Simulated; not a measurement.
# Bandwidth and U/W of the Ti t₂g bands in cubic SrTiO₃ expanded by 3% in volume

Electrons doped into SrTiO₃ enter the empty Ti t₂g bands. Anyone who sets up a lattice model for them needs the width W of these bands and its ratio to the on-site repulsion U. Here three hopping integrals are carried by hand to the band levels and to U/W. The first attempt at the width contains a counting error, which a check exposes and which is then put right.

The crystal is cubic SrTiO₃ with its cell volume raised by 3%, an artificial expansion of a measured structure. The starting structure came from the Crystallography Open Database.

## The band energies

For one orbital per site, the Bloch sum gives

ε(k) = ε₀ + Σ_R t(R) e^{ik·R}

The first approximation is to keep only three kinds of hopping. An xy orbital has t₁ along x and y, t_z along z, and t₂ along the diagonals of its own plane. Adding the terms from opposite neighbours gives

ε_xy(k) = ε₀ + 2t₁(cos k_xa + cos k_ya) + 2t_z cos k_za + 4t₂ cos k_xa cos k_ya

The yz and zx bands follow by permuting the axes. Hoppings between different t₂g orbitals enter with products of two sines. They vanish at Γ, X, M and R, where every cosine is ±1, so the levels at these points can be read off directly.

The hopping t₁ is an effective one. It runs through the oxygen p orbital between two Ti sites and is of order −t_pdπ²/Δ, where Δ is the p–d energy separation. Its negative sign puts the bottom of the band at Γ.

| quantity | symbol | value | unit | origin |
| --- | --- | --- | --- | --- |
| on-site level, from the Fermi level | ε_0 | 2.417 | eV | computed [1] |
| hopping of an xy orbital to the next site along x or y (ddπ) | t_1 | −0.2718 | eV | computed [1] |
| hopping of an xy orbital to the next site along z (ddδ) | t_z | −0.0315 | eV | computed [1] |
| hopping of an xy orbital along the diagonal of its own plane | t_2 | −0.07770 | eV | computed [1] |
| constrained-RPA U of the t₂g shell | U | 3.22 | eV | computed [1] |

[1] Computed: unnamed code, constrained RPA on LDA, plane waves, PAW.

## Levels at the four points

At Γ all cosines are +1, and the three orbitals are degenerate:

E_Γ = ε₀ + 4t₁ + 2t_z + 4t₂

E_Γ = 2.417 + 4 × (−0.2718) + 2 × (−0.0315) + 4 × (−0.07770) = 0.9560 eV

At X = (π,0,0)/a the yz orbital changes only the sign of its weak t_z term:

E_X(yz) = 2.417 + 4 × (−0.2718) − 2 × (−0.0315) + 4 × (−0.07770) = 1.082 eV

This band is almost flat from Γ to X, because a t₂g orbital hops poorly out of its own plane. For xy and zx the two t₁ terms cancel at X, and the t₂ term changes sign:

E_X(xy, zx) = 2.417 + 2 × (−0.0315) − 4 × (−0.07770) = 2.665 eV

At M = (π,π,0)/a the single xy level is

E_M(xy) = 2.417 − 4 × (−0.2718) + 2 × (−0.0315) + 4 × (−0.07770) = 3.130 eV

At R all cosines are −1, and the level is again threefold:

E_R = 2.417 − 4 × (−0.2718) − 2 × (−0.0315) + 4 × (−0.07770) = 3.256 eV

## The width, first attempt

The width is taken from Γ to R. Both ε₀ and t₂ contribute equally at these two points, so the nearest-neighbour hoppings alone should give it. Between Γ and R the phase factor of a nearest neighbour goes from +1 to −1, which changes the energy by −2t. With two directions for t₁ and one for t_z,

W = −4t₁ − 2t_z

W = −4 × (−0.2718) − 2 × (−0.0315) = 1.150 eV

U/W = 3.22/1.150 ≈ 2.8

## A chain as a check

The same counting can be tried on a simple chain with one hopping t. It has one direction, so the count gives a width of 2|t|. But the chain has ε = ε₀ + 2t cos ka, which runs between ε₀ − 2|t| and ε₀ + 2|t|, a width of 4|t|. The count gives half the true value.

The fault lies in counting directions instead of neighbours. Each direction holds two sites, at +R and −R, and both contribute:

e^{ikR} + e^{−ikR} = 2 cos kR

An xy orbital therefore has four t₁ neighbours and two t_z neighbours. The correct width is

W = −8t₁ − 4t_z

The levels already contained the factor 2, so they stand, and their difference gives the width:

W = E_R − E_Γ = 3.256 − 0.9560 = 2.300 eV

U/W = 3.22/2.300 = 1.40

## What the omitted hoppings should do

The next table lists longer hoppings between orbitals of the same kind.

hoppings of an xy orbital to its own kind that the model leaves out, as far as the run's list of twelve distinct elements holds them (steps in lattice constants: two in the plane, one along z) (computed: unnamed code, constrained RPA on LDA, plane waves, PAW):

| step | t (eV) |
| --- | --- |
| (2, 0, 0) | 0.0107 |
| (2, 1, 0) | −0.00960 |
| (2, 2, 0) | −0.00600 |
| (1, 1, 1) | −0.00530 |

The steps (2,1,0) and (1,1,1) each have eight equivalents. Their phase factors are all +1 at Γ and all −1 at R, so each kind adds −16t to the width. That is about 0.15 eV and 0.08 eV.

The steps (2,0,0) and (2,2,0) have four equivalents each, with phase factor +1 at all four points. Together they raise every level by about 0.02 eV and leave the width alone.

The same calculation also gives two weaker hoppings out of the orbital's plane: (1,0,1) with roughly 0.0036 eV and (2,0,1) with roughly 0.0028 eV, each with eight equivalents. The first raises Γ and R alike by about 0.03 eV. The second raises Γ and lowers R by about 0.02 eV each, which narrows the band by about 0.04 eV.

## Against the full bands

The reference values are Kohn–Sham levels solved directly in the LDA calculation from which the hoppings were projected. The comparison therefore tests the truncation to three hoppings, not the LDA itself.

| quantity | estimate | reference | unit | estimate less reference |
| --- | --- | --- | --- | --- |
| Γ, against the Kohn-Sham level solved directly | 0.9560 | 0.8651 (a) | eV | +0.0909 |
| X, single level | 1.082 | 1.024 (a) | eV | +0.058 |
| X, twofold level | 2.665 | 2.748 (a) | eV | −0.083 |
| M, single level | 3.130 | 3.192 (a) | eV | −0.062 |
| R | 3.256 | 3.403 (a) | eV | −0.15 |
| width R − Γ | 2.300 | 2.538 (a) | eV | −0.24 (−9.4 %) |

(a) Full calculation, as in [1].

The model width is too small by 0.24 eV. The longer hoppings considered above supply about 0.19 eV of this, and the rest comes from hoppings not counted here. The hoppings considered above also explain why R is missed by more than Γ: the common upward shift adds to the correction at R and works against it at Γ.

At the single level at X, (2,1,0) gives about −0.08 eV, (1,1,1) about +0.04 eV, and (2,0,0) with (2,2,0) about +0.02 eV. The two hoppings out of the plane change sign there and lower the level by a further 0.05 eV or so. The sum is about −0.07 eV, close to the −0.06 eV needed.

With the directly solved width, U/W becomes 3.22/2.538 = 1.27. The repulsion thus exceeds the bandwidth moderately on either count. This does not make SrTiO₃ a Mott insulator: the undoped crystal is a band insulator with empty t₂g bands, and light doping leaves far less than one electron per Ti site. Filling, Hund coupling and orbital degeneracy matter as much as the ratio.

The model also holds only for the cubic phase. On cooling, SrTiO₃ becomes tetragonal through a soft mode that rotates the oxygen octahedra, and the threefold levels then split.

## The limiting input

For the width, the limiting input is t₁, which supplies about 95% of W. A 10% change in t₁ changes W by a little over 9%, while the same relative change in t_z changes it by about half a per cent.

For U/W, the limiting input is U. It belongs to a particular choice of orbitals and energy window, and another choice would give another value. The ratio is proportional to U, so a 10% change in U moves it by 10%, or roughly 0.14.

The run (SCF and constrained RPA, LDA, SrTiO3, 5 atoms, k-mesh 6×6×6, cutoff 420 eV, screening k-mesh 6×6×6) took 2 min on 4 threads of Arm Neoverse V1, shared host.
